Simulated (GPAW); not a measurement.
MgSe (F-43m), treated twice.

The structure is cubic, space group F-43m (No. 216). Conventional cell: a = 5.938 Å, b = 5.938 Å, c = 5.938 Å, α = 90.00°, β = 90.00°, γ = 90.00°. Nearest to Mg lie 4 Se at 2.57 Å. Se has 4 Mg at 2.57 Å nearest. Farther neighbours and most contacts between anions are not listed.

```cif
data_structure
_symmetry_space_group_name_H-M 'P 1'
_symmetry_Int_Tables_number 1
_cell_length_a 4.1987
_cell_length_b 4.1987
_cell_length_c 4.1987
_cell_angle_alpha 60.000
_cell_angle_beta 60.000
_cell_angle_gamma 60.000
_cell_volume 52.34
loop_
_atom_site_label
_atom_site_type_symbol
_atom_site_fract_x
_atom_site_fract_y
_atom_site_fract_z
_atom_site_occupancy
Mg1 Mg 0.00000 0.00000 0.00000 1
Se2 Se 0.25000 0.25000 0.25000 1
```

The cell and positions are those that the Materials Project relaxed with its own functionals (PBE, PBE+U or r2SCAN), kept fixed. This is not the form that MgSe usually takes at ambient conditions.

The first (GPAW, G0W0 on LDA, PAW, 4×4×4 mesh, 218 bands, screening to 150 eV, Godby-Needs plasmon pole) moved the gap on the mesh from 2.41 eV to 4.01 eV.

What gap does the second give (GPAW, one-shot PBE0 on LDA, PAW, 4×4×4 mesh, static)?

4.25 eV, that is +0.24 eV from the first. A hybrid holds a fixed share of exchange, and no screening is computed.

The 4×4×4 mesh is coarse for this cell, which bears on the long-range parts of exchange and screening.

Wall times in the study that this comes from, which may hold more runs than are used here (GPAW, MgSe, 2 atoms, cutoff 450 eV), all on 4 MPI ranks of Arm Neoverse V2, shared host:

| run | level | k-mesh | bands | screening cutoff | frequencies | wall time |
| --- | --- | --- | --- | --- | --- | --- |
| SCF | LDA | 8×8×8 | – | – | – | 4.3 s |
| states at fixed density | LDA | 4×4×4 | 479 | – | – | 6.2 s |
| G0W0 | LDA | 4×4×4 | 218 | 150 eV | plasmon pole | 39 s |
| hybrid levels | PBE0 on LDA | 4×4×4 | – | – | – | 2.4 s |

Each time is that of one step. Some steps read the files of earlier runs, which need not all be listed here.

[Paths, hosts, dates, memory and timing lines, banners, echoed tables and standing remarks are left out of the program output.]

[Logs are printed without paths, hosts, clocks, repeated set-up lines and the standing remarks that a program may print on its own settings, such as how far it seeks lower states.]

[Runs of the session that timed out or met a known fault of the program may be left out.]

[Hosts, paths, dates, database ids (printed as entryN), source tags and the programs' standing remarks are cut or masked in the printed files.]
